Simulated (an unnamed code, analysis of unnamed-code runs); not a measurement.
# V_N (+2) in a 96-atom cell of AlN (P6_3mc), part 2 of 2

Wanted: the geometry of V_N at charge +2 in AlN (P6_3mc), and the states that it brings. We take a cell of 96 host atoms with 1 N taken out.

unnamed code; plane-wave PAW DFT, LDA; relaxation and single points of a defect supercell at fixed charge in a uniform background.

So far: The starting structure; Relaxation, LDA.

## Step 2: Relaxation, LDA (continued)

Level of this step: plane-wave PAW DFT, LDA; relaxation of all atoms of a defect supercell at fixed charge in a uniform background (unnamed code).

The steps of the relaxation:

| step | energy less that of the first step (eV) | largest force component (eV/Å) |
| --- | --- | --- |
| 1 | 0.0000 | 1.7876 |
| 2 | -1.8289 | 1.0790 |
| 3 | -3.1257 | 0.4847 |
| 4 | -3.1867 | 0.5280 |
| 5 | -3.2340 | 0.2573 |
| 6 | -3.2507 | 0.0680 |
| 7 | -3.2516 | 0.0065 |
| 8 | -3.2516 | 0.0065 |

The atoms that moved most (Å, from the sites as typed, ahead of the random displacement, the mean shift of all atoms taken out):

```csv
atom,dx,dy,dz,length
Al73,0.000,0.000,-0.392,0.392
Al77,0.156,0.090,0.074,0.195
Al76,-0.156,0.090,0.074,0.195
Al30,0.000,-0.180,0.074,0.195
N93,0.000,0.000,0.069,0.069
Al88,0.040,0.023,-0.028,0.054
Al87,-0.040,0.023,-0.028,0.054
Al42,0.000,-0.046,-0.028,0.054
```

The largest force component ends at 0.0065 eV/Å, within the tolerance of 0.01 eV/Å. The energy fell by 3.25 eV, counted from the randomly displaced start.

Neighbours of the ideal centre at the end:

| atom | distance (Å) |
| --- | --- |
| Al76 | 2.069 |
| Al30 | 2.070 |
| Al77 | 2.076 |
| Al73 | 2.279 |
| N79 | 3.058 |
| N33 | 3.058 |
| N90 | 3.059 |
| N45 | 3.059 |
| N80 | 3.062 |
| N91 | 3.063 |
| N36 | 3.083 |
| N35 | 3.083 |
| N59 | 3.086 |
| N12 | 3.087 |
| N83 | 3.090 |
| N82 | 3.091 |

## Step 3: Single point on the relaxed structure

This run also reports how far each state near the gap is spread, and the spin density at the nuclei.

Contents of qp2_M1.point/input.yaml:

```yaml
crystal:
  checkpoint: "../qp2_M1.relax_smeared.run"
  host: checkpoint
total_charge: 2
basis:
  ecutwfc: 420
  xc_grid: 2
hamiltonian:
  xc: lda
kpoints:
  mp_grid: { grid: [1, 1, 1] }
magnetization:
  spin_polarized: true
  initial_magnetization: 1
  spin_locking: { lock_magnetization: hard }
scf:
  occupations: { method: fermi_dirac, width: 0.01 }
  max_iter: 80
output:
  forces: true
  eigenvalues: true
  charged_corrections:
    epsilon: [4.5, 4.5, 4.73]
    static_epsilon: [8.21, 8.21, 9.77]
    defect_position: [0.5, 0.666667, 0.439496]
  eigenstates: { localisation: true }
  populations: true
  efg: {}
  band_densities: [{ bands: [v1, v1] }, { bands: [c1, c1] }]
  write_density: true
  write_potential: true
  volumetric_format: npy
checkpoint:
  write: "../qp2_M1.point.run"
  compress: false
  write_wavefunctions: false
  write_every: 100000
```

On the command line:

```console
> dft run input.yaml --threads 4 --pin off --max-ram 14131MiB --backend cpu --events-out ev --progress --plain --runs-dir out
```

Numbers of over 12 decimals in the logs are rounded to 6 here.

What it wrote:

```text
[...]
Warning: the atoms were moved onto the symmetric positions of the space group found under crystal.symmetry.tolerance 1.0e-5 (fractional; [...]
crystal.checkpoint: the structure is that of <dir>, a `relax` run, at its step 8: its result, under lda at a charge of 2 e; 95 atoms read, 0 with a starting moment; no density is read with it (checkpoint.read); crystal.structure_sha256 for this input is
[...]
Crystal: 95 atoms, lattice volume = 980.230 Å³
Basis set: ecut = 420 eV, 19239 PW (Γ), exchange–correlation on 144×144×144 points (8 copies of the dense FFT grid, shifted against one another)
Bands: 284, of which v1, the nominal top of the filled ones, is band 189 counted from 1 (188 counted from 0)
Symmetry: 6 space group operations
[...]
k-points: 1
[...]
Starting moments: Σ|m| = 1 μB on 95 of 95 sites
[...]
SCF iter   1: F=—  HF=-42431.098181 eV  |F-HF|=—  |Δ(HF+E_count)|=         —  Δρ=7.23e-2 (↑7.17e-2 ↓7.23e-2)  dr2=2.48e2  dr2_m=5.02e-2  M=1.000 μB ∫|m|=1.011 μB  β_m=0.30  ethr=3.10e-3  ⟨swp⟩=6.0  Hψ=2518  notcnv=0  defer=18
[...]
SCF iter  10: F=-42351.026675 eV  HF=-42351.026675 eV  |F-HF|=1.07e-8  |Δ(HF+E_count)|=   1.82e-7  Δρ=9.10e-7 (↑9.10e-7 ↓9.06e-7)  dr2=2.40e-8  dr2_m=2.47e-11  M=1.000 μB ∫|m|=1.026 μB  ethr=2.65e-11  ⟨swp⟩=22.0  Hψ=5688  notcnv=0
SCF 1 converged in 10 iterations: F = -42351.026675 eV  dr2 = 2.40e-8
[...]
SCF converged after 10 iterations
Stability checked in part: among states of this total moment the steps that led to this state did not find it unstable. No probe was made; neither looks for a lower state of another moment (fixed_total_moment; see scf.lower_state_search)
Magnetization: 1.0000 μB (189.0000 up, 188.0000 down)
Absolute magnetization: 1.0279 μB (∫|ρ↑−ρ↓|, with the PAW one-centre terms)
[...]
Per-site moments (μB) at R_I (Å): [(-3.4724940491657996e-6, 0.772455), (-2.6626055740963662e-5, 0.772549), (-2.0287574897573964e-5, 0.769050), [... 92 left out ...]
Free energy (F): -42351.026675 eV
[...]
Internal energy: -42351.026675 eV  (E = F + TS)
E sigma→0 (E₀):  -42351.026675 eV
Fermi energy:    7.827598 (↑ 9.376389, ↓ 7.578911) eV
[...]
--- Forces (eV/Å), atoms counted from 1 ---
  atom   1  Al     0.00000000    -0.00169587     0.00271267
  atom   2  Al     0.00000000     0.00000000     0.00205946
  [... 27 atoms left out ...]
  atom  30  Al     0.00000000    -0.00421632     0.00333895
  [... 2 atoms left out ...]
  atom  33  N      0.00000000     0.00101170     0.00593132
  [... 11 atoms left out ...]
  atom  45  N     -0.00000000     0.00656938    -0.00086949
  [... 27 atoms left out ...]
  atom  73  Al    -0.00000000     0.00000000    -0.00363285
  [... 2 atoms left out ...]
  atom  76  Al    -0.00365144     0.00210816     0.00333895
  atom  77  Al     0.00365144     0.00210816     0.00333895
  [... 1 atom left out ...]
  atom  79  N      0.00087616    -0.00050585     0.00593132
  atom  80  N     -0.00087616    -0.00050585     0.00593132
  [... 9 atoms left out ...]
  atom  90  N      0.00568925    -0.00328469    -0.00086949
  atom  91  N     -0.00568925    -0.00328469    -0.00086949
  [... 4 atoms left out ...]
  max |Σ_I F_I| component: 4.10e-6 eV/Å
--- PAW observables at the nuclei: V_zz in 10²¹ V/m², potentials from the cell's mean, atoms counted from 1 ---
  [... 58 lines on atoms farther from the defect left out ...]
  atom  30  Al V_zz =    +7.550417   η = 0.1382   by run symmetry: allowed
            electrostatic potential = -1231.122206 V   contact ρ = 9983.194948 e/Å³   contact ρ_s (e/Å³): all electrons +0.341059, valence +0.361788
  [... 4 lines on atoms farther from the defect left out ...]
  atom  33  N  V_zz =    +0.788330   η = 0.6765   by run symmetry: allowed
[...]
atom  45  N  V_zz =    +0.940711   η = 0.4214   by run symmetry: allowed
[...]
atom  73  Al V_zz =    +8.959267   η = 0.0000   by run symmetry: allowed
[...]
atom  76  Al V_zz =    +7.550417   η = 0.1382   by run symmetry: allowed
[...]
atom  77  Al V_zz =    +7.550417   η = 0.1382   by run symmetry: allowed
[...]
atom  79  N  V_zz =    +0.788330   η = 0.6765   by run symmetry: allowed
[...]
atom  80  N  V_zz =    +0.788330   η = 0.6765   by run symmetry: allowed
[...]
atom  90  N  V_zz =    +0.940711   η = 0.4214   by run symmetry: allowed
[...]
atom  91  N  V_zz =    +0.940711   η = 0.4214   by run symmetry: allowed
[...]
F Makov-Payne    = n/a  (the rows are of the electrons' constant alone; dft place-levels tells what screens the charge)
[...]
--- Band table (eV) ---
[...]
--- Löwdin populations: 95 sites ---
  site symbol       q [e]    m [muB]
     0     Al      1.9068     0.0001
     1     Al      1.9069     0.0002
  [... 27 atoms left out ...]
    29     Al      1.9922     0.1739
  [... 2 atoms left out ...]
    32      N      6.0025     0.0216
  [... 11 atoms left out ...]
    44      N      5.9896     0.0347
  [... 27 atoms left out ...]
    72     Al      1.9376     0.0787
  [... 2 atoms left out ...]
    75     Al      1.9922     0.1739
    76     Al      1.9922     0.1739
  [... 1 atom left out ...]
    78      N      6.0025     0.0216
    79      N      6.0025     0.0216
  [... 9 atoms left out ...]
    89      N      5.9896     0.0347
    90      N      5.9896     0.0347
  [... 4 atoms left out ...]
  spilling = 0.008038 (of n_electrons = 377.000000)
--- Band densities, each state counted as filled ---
  window                                       electrons  max residual (eV)  cut levels
  bands: [v1, v1]                    1.000000 + 1.000000             3.2e-5           0
  bands: [c1, c1]                    1.000000 + 1.000000             5.2e-5           1
```

The job ended after 50 s (4 threads of Arm Neoverse N1, shared host; peak memory 1.7 GiB).

States next to the filling edge at the first k-point, on the run's own zero (eigenstates.tsv). The participation number counts the atoms that a state is spread over, of 95; bands count from 0.

```
spin  band  energy (eV)  occupation  participation  largest share on  share
down   182        6.492        1.00           34.8               N22   0.08
down   183        6.492        1.00           34.8               N46   0.06
down   184        6.503        1.00           24.2               N23   0.08
down   185        6.793        1.00           47.5               N22   0.04
down   186        6.793        1.00           47.5               N46   0.04
down   187        7.014        1.00           51.4               N23   0.03
down   188        8.143        0.00           11.1              Al30   0.16
down   189       11.490        0.00           49.4              Al73   0.08
down   190       11.600        0.00           24.2              Al73   0.16
down   191       11.616        0.00           12.3              Al30   0.18
down   192       11.616        0.00           12.3              Al77   0.21
  up   183        6.488        1.00           30.5               N70   0.08
  up   184        6.501        1.00           24.1               N23   0.08
  up   185        6.789        1.00           46.9               N22   0.04
  up   186        6.789        1.00           46.9               N46   0.04
  up   187        7.010        1.00           51.0               N23   0.03
  up   188        7.512        1.00           12.1              Al30   0.15
  up   189       11.248        0.00            9.3              Al76   0.22
  up   190       11.248        0.00            9.3              Al30   0.25
  up   191       11.271        0.00           12.4              Al73   0.24
  up   192       11.528        0.00           79.9              Al73   0.03
  up   193       11.998        0.00           84.3              Al76   0.02
```

Under LDA at the zone centre alone, the highest filled state is spin up, spread over 12 of 95 atoms, and the lowest empty one, 0.63 eV above it, is spin down, spread over 11 of 95 atoms.

Löwdin populations of the atoms near the centre, and their excess over far atoms of the same element, which can also hold differences between inequivalent host sites (the log counts sites from 0):

```
atom  distance from the centre (Å)  electrons  excess
Al76                          2.07      1.992   0.085
Al30                          2.07      1.992   0.085
Al77                          2.08      1.992   0.085
Al73                          2.28      1.938   0.031
 N79                          3.06      6.002  -0.004
 N33                          3.06      6.002  -0.004
 N90                          3.06      5.990  -0.017
 N45                          3.06      5.990  -0.017
```

The atoms' spheres hold 0.28 of the 1 μB, none over 0.03 μB.

Contact couplings A = (2/3) μ0 ge μB gN μN ρs / (2S h), for each element's most abundant magnetic isotope:

```
atom  isotope  distance from the centre (Å)  contact spin density (e/Å³)  A (MHz)
Al30     27Al                          2.07                        0.341     58.9
Al76     27Al                          2.07                        0.341     58.9
Al77     27Al                          2.08                        0.341     58.9
Al28     27Al                          4.78                       0.0784     13.5
Al53     27Al                          4.78                       0.0784     13.5
 Al4     27Al                          4.77                       0.0784     13.5
 Al5     27Al                          4.78                       0.0784     13.5
 Al6     27Al                          4.77                       0.0784     13.5
Al78     27Al                          4.78                       0.0784     13.5
Al84     27Al                          3.10                       0.0709     12.2
```

Spin density in the ac plane at fractional y = 0.667, through the centre, with atoms of Al and N within 0.45 Å of it.

Values in e/Å³, 13 rows by 16 columns, each cell a mean:
```
0.000 0.000 0.000 0.000 0.000 0.000 0.000 0.000 0.000 0.000 0.000 0.000 0.000 0.000 0.000 0.000
0.000 0.000 0.000 0.000 0.000 0.000 0.000 0.000 0.000 0.000 0.000 0.000 0.000 0.000 0.000 0.000
0.000 0.000 0.000 0.000 0.000 0.000 0.000 0.000 0.000 0.000 0.002 0.005 0.002 0.000 0.000 0.000
0.000 0.000 0.001 0.000 0.000 0.000 0.000 0.000 0.000 0.003 0.016 0.018 0.002 0.000 0.000 0.000
0.000 0.000 0.000 0.000 0.000 0.000 0.000 0.001 0.001 0.004 0.033 0.006 0.000 0.000 0.000 0.000
0.000 0.000 0.000 0.000 0.000 0.002 0.011 0.022 0.024 0.017 0.004 0.002 0.000 0.000 0.000 0.000
0.000 0.000 0.000 0.000 0.000 0.006 0.031 0.058 0.064 0.060 0.017 0.001 0.000 0.000 0.000 0.000
0.000 0.000 0.000 0.000 0.000 0.005 0.026 0.052 0.057 0.045 0.018 0.001 0.000 0.000 0.000 0.000
0.000 0.000 0.000 0.000 0.000 0.002 0.011 0.028 0.033 0.016 0.003 0.000 0.000 0.000 0.000 0.000
0.000 0.000 0.000 0.000 0.000 0.000 0.002 0.007 0.008 0.003 0.010 0.003 0.000 0.000 0.000 0.000
0.000 0.000 0.001 0.000 0.000 0.000 0.000 0.000 0.000 0.003 0.017 0.009 0.001 0.000 0.000 0.000
0.000 0.000 0.001 0.000 0.000 0.000 0.000 0.000 0.000 0.000 0.003 0.006 0.001 0.000 0.000 0.000
0.000 0.000 0.000 0.000 0.000 0.000 0.000 0.000 0.000 0.000 0.000 0.001 0.000 0.000 0.000 0.000
```
Columns run along a (10.7 Å), rows up along c (9.9 Å). Atoms in or near the plane, at fractional coordinates: Al at (0.00, 0.25), Al at (0.17, 0.50), N at (0.17, 0.19), N at (0.00, 0.44), Al at (0.00, 0.75), Al at (0.17, 0.00), N at (0.17, 0.69), N at (0.00, 0.94), Al at (0.50, 0.21), Al at (0.68, 0.51), N at (0.67, 0.19), Al at (0.50, 0.75), Al at (0.67, 0.00), N at (0.67, 0.69) and more.

Electrostatic potential energy in the ac plane at fractional y = 0.667, through the centre, with atoms of Al and N within 0.45 Å of it. With pseudopotentials it is smooth inside the atoms' cores, unlike the true potential.

Ten even steps from '0' (-42 eV) to '9' (12 eV), each cell a mean:
```
037678679999960027678668999971
027766689999960027766689999960
369988999999986479988899999985
789999999999987789999999999987
667999999999866667999999999866
876877899999767876876899999767
767610389999867767610389999867
678600289999976678600289999976
899853699999998899854699999998
999877899999999999876789999999
998666679999999999766668999999
788688668999999998668867999998
037677679999999998657668999971
027766689999999999876679999960
369988999999999999998999999985
789999999999999999999999999987
667999999999987778999999999876
876877899999866667877899999867
867610389999767866610389999867
668600289999867766600289999976
889853699999976668853699999998
999877899999998889877899999999
998766679999999998766679999999
788688668999997678678768999998
```
Columns run along a (10.7 Å; values clipped at the 3rd and 97th percentile), rows up along c (9.9 Å). Atoms in or near the plane, at fractional coordinates: Al at (0.00, 0.25), Al at (0.17, 0.50), N at (0.17, 0.19), N at (0.00, 0.44), Al at (0.00, 0.75), Al at (0.17, 0.00), N at (0.17, 0.69), N at (0.00, 0.94), Al at (0.50, 0.21), Al at (0.68, 0.51), N at (0.67, 0.19), Al at (0.50, 0.75), Al at (0.67, 0.00), N at (0.67, 0.69) and more.

Valence density in the ac plane at fractional y = 0.667, through the centre, with atoms of Al and N within 0.45 Å of it. It is the smooth field of the valence electrons, not physical close to the nuclei.

Values in e/Å³, 13 rows by 16 columns, each cell a mean:
```
3.0 0.8 0.1 0.1 0.1 0.1 0.3 2.3 3.0 0.8 0.1 0.1 0.1 0.1 0.3 2.2
1.5 0.4 0.1 0.1 0.1 0.1 0.2 0.9 1.2 0.4 0.1 0.1 0.1 0.1 0.2 1.1
0.2 0.2 0.4 0.3 0.1 0.1 0.1 0.2 0.2 0.2 0.4 0.3 0.1 0.1 0.1 0.2
0.1 0.7 2.5 1.8 0.3 0.1 0.1 0.1 0.1 0.8 2.6 1.8 0.3 0.1 0.1 0.1
0.1 0.6 2.1 1.5 0.2 0.1 0.1 0.1 0.1 0.5 2.1 1.5 0.2 0.1 0.1 0.1
0.2 0.2 0.3 0.3 0.1 0.0 0.1 0.1 0.1 0.2 0.3 0.3 0.1 0.1 0.1 0.2
1.9 0.6 0.1 0.1 0.1 0.1 0.1 0.1 0.1 0.1 0.1 0.1 0.1 0.1 0.3 1.4
2.7 0.7 0.1 0.1 0.1 0.1 0.1 0.1 0.1 0.1 0.1 0.1 0.1 0.1 0.3 2.0
0.6 0.2 0.1 0.1 0.1 0.0 0.1 0.1 0.1 0.1 0.1 0.1 0.1 0.0 0.1 0.4
0.1 0.4 1.2 0.9 0.2 0.1 0.1 0.1 0.1 0.4 1.2 0.9 0.2 0.1 0.1 0.1
0.1 0.8 3.0 2.2 0.3 0.1 0.1 0.1 0.1 0.8 3.0 2.2 0.3 0.1 0.1 0.1
0.1 0.3 0.9 0.7 0.1 0.1 0.1 0.1 0.2 0.3 0.9 0.7 0.1 0.1 0.1 0.1
0.7 0.3 0.1 0.1 0.1 0.1 0.2 0.6 0.8 0.4 0.1 0.1 0.1 0.1 0.2 0.5
```
Columns run along a (10.7 Å), rows up along c (9.9 Å). Atoms in or near the plane, at fractional coordinates: Al at (0.00, 0.25), Al at (0.17, 0.50), N at (0.17, 0.19), N at (0.00, 0.44), Al at (0.00, 0.75), Al at (0.17, 0.00), N at (0.17, 0.69), N at (0.00, 0.94), Al at (0.50, 0.21), Al at (0.68, 0.51), N at (0.67, 0.19), Al at (0.50, 0.75), Al at (0.67, 0.00), N at (0.67, 0.69) and more.

From the caveats of place-levels on the LDA run of this state at the zone centre alone, each cut to its opening words:

- charge +2 (1 μB): it parts from the run at its places by a charge that spreads by about 2 Å along one vector (1.6 Å or more is wide), by its potential at epsilon [4.5, 4.5, [...]
- charge +2 (1 μB): its only k-point is the zone centre, where a defect's energies can be off by tenths of an eV or more

## Step 4: Outcome

```
charge                                                                 : +2
total moment                                                           : 1.00 μB, locked in the input
energy gained in the first finished relaxation of this state as set up : 3.25 eV, from the randomly displaced start
largest displacement from the ideal sites                              : 0.39 Å
atoms nearest to the centre                                            : Al 2.07, Al 2.07, Al 2.08, Al 2.28, N 3.06, N 3.06, N 3.06, N 3.06, N 3.06, N 3.06, N 3.08, N 3.08, N 3.09, N 3.09 Å
highest filled state at the first k-point                              : spin up, spread over 12 of 95 atoms
lowest empty state at the first k-point                                : 0.63 eV above it, spin down, spread over 11 of 95 atoms
largest contact hyperfine coupling                                     : 59 MHz (27Al, Al30)
```

**Reading.** At charge +2 the cell relaxes by 3.25 eV from its start (a figure that depends in part on that start) in its first finished relaxation; after the last one (LDA) atoms stand up to 0.39 Å from the ideal sites; at the first k-point the highest filled state is spread over 12 of 95 atoms and the lowest empty one lies 0.63 eV above it. place-levels (LDA) holds charge +2 at 1 μB, and puts (+2/+1) at -0.06 eV above the valence top, with a gap of 4.42 eV. The energy fell by 3.252 eV from the randomly displaced start; against the sites as typed, Al73 ends farthest off, by 0.39 Å, once the mean shift is taken out. Against a neutral run at the same places, place-levels reads the difference in charge as wide (1.98 Å where it is widest against the cell, wide from 1.60 Å); the carrier so read can be that of either run. What this leaves open: sampling at the zone centre alone can move energies of charged and open-shell states by tenths of an eV or more in cells of this size; LDA makes the gap too small and tends to spread out bound carriers.

[Logs are printed without paths, hosts, clocks, repeated set-up lines and the standing remarks that a program may print on its own settings, such as how far it seeks lower states.]

[Hosts, paths, dates, database ids (printed as entryN), source tags and the programs' standing remarks are cut or masked in the printed files.]

[A defect's name tells the site on which it was built; relaxed atoms can leave that site.]

[For some hosts the program warned that the k-mesh of the response run may be too coarse for force constants and the static dielectric constant; such warnings are not shown here.]
